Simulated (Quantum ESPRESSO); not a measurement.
# CaF2 (Fm-3m): phonons against volume, part 2 of 8

Aim: how the vibrations of CaF2 shift with volume, and the expansion that follows.

Experimental results on record:
- heat capacity C_P per formula unit 68.7 J/mol/K near room temperature (given in “High-Throughput Prediction of Finite-Temperature Properties using the Quasi-Harmonic Approximation”, 2016, arXiv:1603.06924)

Quantum ESPRESSO 7.5; DFT PBE+D3(BJ), scalar-relativistic, plane waves, GBRV ultrasoft pseudopotentials.

So far. Step 2 (Probe on a coarse mesh): The start is under 0.20 GPa at this level and looks like an insulator or semiconductor on this mesh.

### Step 3. Finding the static equilibrium

The vibrations must be taken about the equilibrium of this functional, not about the starting cell, so the structure is relaxed.

Input file relax.in:

```
&control
   calculation = 'vc-relax'
   prefix = 'x'
   outdir = './tmp'
   pseudo_dir = './pseudo'
   tprnfor = .true.
   tstress = .true.
   forc_conv_thr = 2.0d-05
   etot_conv_thr = 1.0d-07
   nstep = 40
/
&system
   ibrav = 0
   nat = 3
   ntyp = 2
   ecutwfc = 45.0
   ecutrho = 270.0
   occupations = 'fixed'
   nbnd = 14
   vdw_corr = 'grimme-d3'
   dftd3_version = 4
   dftd3_threebody = .false.
/
&electrons
   conv_thr = 1.0d-11
   mixing_beta = 0.7
   electron_maxstep = 100
/
&ions
/
&cell
   press_conv_thr = 0.1
/
ATOMIC_SPECIES
 Ca     40.0780  Ca.upf
 F      18.9984  F.upf
CELL_PARAMETERS angstrom
     0.000000000    2.731000000    2.731000000
     2.731000000    0.000000000    2.731000000
     2.731000000    2.731000000    0.000000000
ATOMIC_POSITIONS crystal
 Ca     0.000000000   0.000000000   0.000000000
 F      0.250000000   0.250000000   0.250000000
 F      0.750000000   0.750000000   0.750000000
K_POINTS automatic
 8 8 8 0 0 0
```

On the command line:

```
OMP_NUM_THREADS=1 mpirun -n 8 pw.x -nk 8 -in relax.in > relax.out
```

The log of the run:

```text
[banner, memory and clock lines left out]
Program PWSCF v.7.5

     Message from routine setup:
     using ibrav=0 with symmetry is DISCOURAGED, use correct ibrav instead

     G-vector sticks info

     bravais-lattice index     =            0
     lattice parameter (alat)  =       7.2985  a.u.
     unit-cell volume          =     274.9107 (a.u.)^3
     number of atoms/cell      =            3
     number of atomic types    =            2
     number of electrons       =        24.00
     number of Kohn-Sham states=           14
     kinetic-energy cutoff     =      45.0000  Ry
     charge density cutoff     =     270.0000  Ry
     scf convergence threshold =      1.0E-11
     mixing beta               =       0.7000
     number of iterations used =            8  plain     mixing
     energy convergence thresh.=      1.0E-07
     force convergence thresh. =      2.0E-05
     press convergence thresh. =      1.0E-01
     Exchange-correlation=  SLA  PW   PBX  PBC
                           (   1   4   3   4   0   0   0)
     nstep                     =           40

     celldm(1)=   7.298533  celldm(2)=   0.000000  celldm(3)=   0.000000
     celldm(4)=   0.000000  celldm(5)=   0.000000  celldm(6)=   0.000000

     crystal axes: (cart. coord. in units of alat)
               a(1) = (   0.000000   0.707107   0.707107 )
               a(2) = (   0.707107   0.000000   0.707107 )
               a(3) = (   0.707107   0.707107   0.000000 )

     reciprocal axes: (cart. coord. in units 2 pi/alat)
               b(1) = ( -0.707107  0.707107  0.707107 )
               b(2) = (  0.707107 -0.707107  0.707107 )
               b(3) = (  0.707107  0.707107 -0.707107 )

     PseudoPot. # 1 for Ca read from file:
     ./pseudo/Ca.upf
     Pseudo is Ultrasoft + core correction, Zval = 10.0
     Using radial grid of  845 points,  6 beta functions with:
                l(1) =   0
                l(2) =   0
                l(3) =   1
                l(4) =   1
                l(5) =   2
                l(6) =   2
     Q(r) pseudized with  8 coefficients,  rinner =    1.500   1.500   1.500
                                                       1.500   1.500

     PseudoPot. # 2 for F  read from file:
     ./pseudo/F.upf
     Pseudo is Ultrasoft, Zval =  7.0
     Using radial grid of  799 points,  4 beta functions with:
                l(1) =   0
                l(2) =   0
                l(3) =   1
                l(4) =   1
     Q(r) pseudized with  8 coefficients,  rinner =    0.950   0.950   0.950

     atomic species   valence    mass     pseudopotential
     Ca               10.00    40.07800     Ca( 1.00)
     F                 7.00    18.99840     F ( 1.00)

     48 Sym. Ops., with inversion, found

   Cartesian axes

     site n.     atom                  positions (alat units)
         1        Ca     tau(   1) = (   0.0000000   0.0000000   0.0000000  )
         2        F      tau(   2) = (   0.3535534   0.3535534   0.3535534  )
         3        F      tau(   3) = (   1.0606602   1.0606602   1.0606602  )

     DFT-D3 Dispersion Correction (no 3-body):
       Reference C6 values for interpolation:

         atom   Coordination number   C6
         F          0.000            19.38
         F          0.998            14.27
         Ca         0.000          4705.37
         Ca         0.983          3050.38
         Ca         1.935           686.67

       Values used:

         atom   Coordination number  R0_AB[au]  C6      C8
         Ca        16.880            3.877    686.67 103151.01
         F          3.966            2.173     14.27    244.15
         F          3.966            2.173     14.27    244.15

         Molecular C6 ( Ry / a.u.^6 ) =      1058.98

     number of k points=    29
                       cart. coord. in units 2pi/alat
        k(    1) = (   0.0000000   0.0000000   0.0000000), wk =   0.0039062
        k(    2) = (   0.0883883   0.0883883  -0.0883883), wk =   0.0312500
        k(    3) = (   0.1767767   0.1767767  -0.1767767), wk =   0.0312500
        k(    4) = (   0.2651650   0.2651650  -0.2651650), wk =   0.0312500
        k(    5) = (  -0.3535534  -0.3535534   0.3535534), wk =   0.0156250
        k(    6) = (   0.1767767   0.0000000   0.0000000), wk =   0.0234375
        k(    7) = (   0.2651650   0.0883883  -0.0883883), wk =   0.0937500
        k(    8) = (   0.3535534   0.1767767  -0.1767767), wk =   0.0937500
        k(    9) = (  -0.2651650  -0.4419417   0.4419417), wk =   0.0937500
        k(   10) = (  -0.1767767  -0.3535534   0.3535534), wk =   0.0937500
        k(   11) = (  -0.0883883  -0.2651650   0.2651650), wk =   0.0937500
        k(   12) = (   0.0000000  -0.1767767   0.1767767), wk =   0.0468750
        k(   13) = (   0.3535534   0.0000000   0.0000000), wk =   0.0234375
        k(   14) = (   0.4419417   0.0883883  -0.0883883), wk =   0.0937500
        k(   15) = (  -0.1767767  -0.5303301   0.5303301), wk =   0.0937500
        k(   16) = (  -0.0883883  -0.4419417   0.4419417), wk =   0.0937500
[...]
Dense  grid:    20539 G-vectors     FFT dimensions: (  40,  40,  40)

     Smooth grid:    11191 G-vectors     FFT dimensions: (  32,  32,  32)

     Check: negative core charge=   -0.000001

     Initial potential from superposition of free atoms

     starting charge      23.9945, renormalised to      24.0000
     Starting wfcs are   18 randomized atomic wfcs

     per-process dynamical memory:    30.3 Mb

     Self-consistent Calculation

     iteration #  1     ecut=    45.00 Ry     beta= 0.70
     Davidson diagonalization with overlap
     ethr =  1.00E-02,  avg # of iterations =  1.9

     total energy              =    -172.59092457 Ry
     estimated scf accuracy    <       0.34486060 Ry

     iteration #  2     ecut=    45.00 Ry     beta= 0.70
     Davidson diagonalization with overlap
     ethr =  1.44E-03,  avg # of iterations =  3.0

     total energy              =    -172.66798965 Ry
     estimated scf accuracy    <       0.36842148 Ry

     iteration #  3     ecut=    45.00 Ry     beta= 0.70
     Davidson diagonalization with overlap
     ethr =  1.44E-03,  avg # of iterations =  2.0

     total energy              =    -172.74222687 Ry
     estimated scf accuracy    <       0.00196256 Ry

     iteration #  4     ecut=    45.00 Ry     beta= 0.70
     Davidson diagonalization with overlap
     ethr =  8.18E-06,  avg # of iterations =  5.0

     total energy              =    -172.74338876 Ry
     estimated scf accuracy    <       0.00231013 Ry

     iteration #  5     ecut=    45.00 Ry     beta= 0.70
     Davidson diagonalization with overlap
[...]
Reference C6 values for interpolation:

         atom   Coordination number   C6
         F          0.000            19.38
         F          0.998            14.27
         Ca         0.000          4705.37
         Ca         0.983          3050.38
         Ca         1.935           686.67

       Values used:

         atom   Coordination number  R0_AB[au]  C6      C8
         Ca        16.833            3.877    686.67 103151.01
         F          3.963            2.173     14.27    244.15
         F          3.963            2.173     14.27    244.15

         Molecular C6 ( Ry / a.u.^6 ) =      1058.98

     number of k points=    29
                       cart. coord. in units 2pi/alat
[...]
k(   22) = (   0.3531974   0.1765987  -0.0000000), wk =   0.0937500
        k(   23) = (  -0.2648981  -0.4414968   0.6180955), wk =   0.1875000
        k(   24) = (  -0.1765987  -0.3531974   0.5297962), wk =   0.0937500
        k(   25) = (  -0.1765987  -0.5297962   0.7063949), wk =   0.0937500
        k(   26) = (  -0.0882994  -0.4414968   0.6180955), wk =   0.1875000
        k(   27) = (   0.0000000  -0.3531974   0.5297962), wk =   0.0937500
        k(   28) = (  -0.7063949   0.1765987  -0.0000000), wk =   0.0468750
        k(   29) = (  -0.7063949   0.3531974  -0.0000000), wk =   0.0234375

     Dense  grid:    20539 G-vectors     FFT dimensions: (  40,  40,  40)

     Smooth grid:    11191 G-vectors     FFT dimensions: (  32,  32,  32)

     Check: negative core charge=   -0.000001

     Initial potential from superposition of free atoms

     starting charge      23.9945, renormalised to      24.0000
     Starting wfcs are   18 randomized atomic wfcs

     per-process dynamical memory:    38.6 Mb

     Self-consistent Calculation

[...]
total energy              =    -172.74381353 Ry
[...]
iteration #  8     ecut=    45.00 Ry     beta= 0.70
     Davidson diagonalization with overlap
     ethr =  1.14E-09,  avg # of iterations =  4.0

     total energy              =    -172.74381358 Ry
     estimated scf accuracy    <       0.00000011 Ry

     iteration #  9     ecut=    45.00 Ry     beta= 0.70
     Davidson diagonalization with overlap
     ethr =  4.39E-10,  avg # of iterations =  2.0

     total energy              =    -172.74381361 Ry
     estimated scf accuracy    <          2.5E-09 Ry

     iteration # 10     ecut=    45.00 Ry     beta= 0.70
     Davidson diagonalization with overlap
     ethr =  1.05E-11,  avg # of iterations =  3.0

     total energy              =    -172.74381361 Ry
     estimated scf accuracy    <          1.9E-09 Ry

     iteration # 11     ecut=    45.00 Ry     beta= 0.70
     Davidson diagonalization with overlap
     ethr =  7.80E-12,  avg # of iterations =  2.0

     total energy              =    -172.74381361 Ry
     estimated scf accuracy    <          1.4E-11 Ry

     iteration # 12     ecut=    45.00 Ry     beta= 0.70
     Davidson diagonalization with overlap
     ethr =  1.00E-13,  avg # of iterations =  3.8

     total energy              =    -172.74381361 Ry
     estimated scf accuracy    <          2.8E-13 Ry

     iteration # 13     ecut=    45.00 Ry     beta= 0.70
     Davidson diagonalization with overlap
     ethr =  1.00E-13,  avg # of iterations =  1.0

     total energy              =    -172.74381361 Ry
     estimated scf accuracy    <          4.3E-13 Ry

     iteration # 14     ecut=    45.00 Ry     beta= 0.70
     Davidson diagonalization with overlap
     ethr =  1.00E-13,  avg # of iterations =  1.0

     total energy              =    -172.74381361 Ry
     estimated scf accuracy    <          1.5E-13 Ry

     iteration # 15     ecut=    45.00 Ry     beta= 0.70
     Davidson diagonalization with overlap
     ethr =  1.00E-13,  avg # of iterations =  1.0

     End of self-consistent calculation

          k = 0.0000 0.0000 0.0000 (  1411 PWs)   bands (ev):

[...]
k = 0.2649 0.2649-0.2649 (  1419 PWs)   bands (ev):

[...]
k = 0.1766 0.0000-0.0000 (  1411 PWs)   bands (ev):

[...]
k = 0.2649 0.0883-0.0883 (  1400 PWs)   bands (ev):

[...]
k = 0.3532 0.1766-0.1766 (  1408 PWs)   bands (ev):

[...]
k = 0.0000-0.1766 0.1766 (  1392 PWs)   bands (ev):

[...]
k = 0.3532 0.0000-0.0000 (  1387 PWs)   bands (ev):

[...]
k = 0.4415 0.0883-0.0883 (  1408 PWs)   bands (ev):

[...]
k =-0.1766-0.5298 0.5298 (  1406 PWs)   bands (ev):

[...]
k =-0.0883-0.4415 0.4415 (  1413 PWs)   bands (ev):

[...]
k = 0.0000-0.3532 0.3532 (  1414 PWs)   bands (ev):

[...]
k = 0.5298 0.0000-0.0000 (  1399 PWs)   bands (ev):

[...]
k =-0.0883-0.6181 0.6181 (  1400 PWs)   bands (ev):

[...]
k = 0.0000-0.5298 0.5298 (  1408 PWs)   bands (ev):

[...]
k =-0.7064-0.0000 0.0000 (  1388 PWs)   bands (ev):

[...]
k = 0.3532 0.1766-0.0000 (  1395 PWs)   bands (ev):

   -32.6946 -16.7344 -16.0721 -13.6950 -13.6323 -13.3302   1.3754   1.6331
[...]
k =-0.2649-0.4415 0.6181 (  1403 PWs)   bands (ev):

   -32.6853 -16.7035 -16.2732 -13.7112 -13.5427 -13.2671   1.3831   1.5351
[...]
k =-0.1766-0.3532 0.5298 (  1408 PWs)   bands (ev):

   -32.6815 -16.6377 -16.4116 -13.7185 -13.4969 -13.2462   1.3887   1.4451
[...]
k =-0.1766-0.5298 0.7064 (  1421 PWs)   bands (ev):

   -32.6815 -16.7943 -16.2095 -13.7377 -13.6159 -13.1534   1.0727   1.4869
     1.7883   2.7886   2.9590   3.0620  11.7569  13.2131

          k =-0.0883-0.4415 0.6181 (  1410 PWs)   bands (ev):

   -32.6777 -16.6891 -16.4083 -13.7440 -13.4729 -13.2087   1.0438   1.4090
     2.0241   2.5466   3.0146   3.1608  11.7844  13.1356

          k = 0.0000-0.3532 0.5298 (  1400 PWs)   bands (ev):

   -32.6793 -16.5971 -16.4902 -13.7318 -13.3638 -13.3350   1.2021   1.3711
     2.2519   2.2581   2.9073   3.1465  11.8827  12.9529

          k =-0.7064 0.1766-0.0000 (  1406 PWs)   bands (ev):

   -32.6761 -16.8173 -16.2642 -13.7563 -13.6108 -13.0797   0.7943   1.5383
     1.8683   2.7743   3.0168   3.3028  11.5995  12.9387

          k =-0.7064 0.3532-0.0000 (  1424 PWs)   bands (ev):

   -32.6761 -16.5655 -16.5655 -13.7574 -13.3196 -13.3196   1.0974   1.2195
     2.3032   2.3032   3.0651   3.2512  11.7781  13.0719

     highest occupied, lowest unoccupied level (ev):     3.3410   10.6134

!    total energy              =    -172.74381361 Ry
     estimated scf accuracy    <          9.0E-14 Ry

     The total energy is the sum of the following terms:
     one-electron contribution =     -68.46623707 Ry
     hartree contribution      =      46.55140608 Ry
     xc contribution           =     -30.86345819 Ry
     ewald contribution        =    -119.93111235 Ry
     DFT-D3 Dispersion         =      -0.03441208 Ry

     convergence has been achieved in  15 iterations

     Forces acting on atoms (cartesian axes, Ry/au):

     atom    1 type  1   force =     0.00000000    0.00000000   -0.00000000
     atom    2 type  2   force =     0.00000000    0.00000000   -0.00000000
     atom    3 type  2   force =    -0.00000000   -0.00000000    0.00000000

     Total force =     0.000000     Total SCF correction =     0.000000

     Computing stress (Cartesian axis) and pressure

          total   stress  (Ry/bohr**3)                   (kbar)     P=        0.01
   0.00000008   0.00000000  -0.00000000            0.01        0.00       -0.00
  -0.00000000   0.00000008  -0.00000000           -0.00        0.01       -0.00
   0.00000000  -0.00000000   0.00000008            0.00       -0.00        0.01

     XML data file, charge density, pseudopotentials, collected wavefunctions
```

It took 7.8 s on 8 MPI ranks of Arm Neoverse V2, shared host; 61 s of CPU time.

Relaxation path:

```csv
step,energy less that of the first step (eV),largest force (eV/Å),volume (Å³)
1,0.0000,0.0000,40.74
2,-0.0001,0.0000,40.79
3,-0.0001,0.0000,40.85
4,-0.0001,0.0000,40.86
5,-0.0001,0.0000,40.86
```

```csv
"conventional cell, symmetrised",before,after,change
a (Å),5.462,5.468,+0.1 %
b (Å),5.462,5.468,+0.1 %
c (Å),5.462,5.468,+0.1 %
volume (Å³/atom),13.58,13.62,+0.3 %
```

The relaxed structure:

```
Ca F
1.0
     0.00000    2.73375    2.73375
     2.73375    0.00000    2.73375
     2.73375    2.73375    0.00000
Ca F
1 2
Direct
  0.00000 0.00000 0.00000
  0.25000 0.25000 0.25000
  0.75000 0.75000 0.75000
```

Numbers from this step:

- volume per atom: 13.62 Å³
- pressure: 0.001 GPa
- gap on the k-mesh: 7.272 eV

After the last step pw.x solved the final cell once more on a basis chosen for it, which moves the energy without moving the atoms.

(Part 2 of 8 ends here.)

[Logs are printed without paths, hosts, clocks, repeated set-up lines and the standing remarks that a program may print on its own settings, such as how far it seeks lower states.]

[Hosts, paths, dates, database ids (printed as entryN), source tags and the programs' standing remarks are cut or masked in the printed files.]

[A step with changed settings may run another functional than the one named; its input shows which.]

[Of the runs on displaced cells, only some may be shown.]
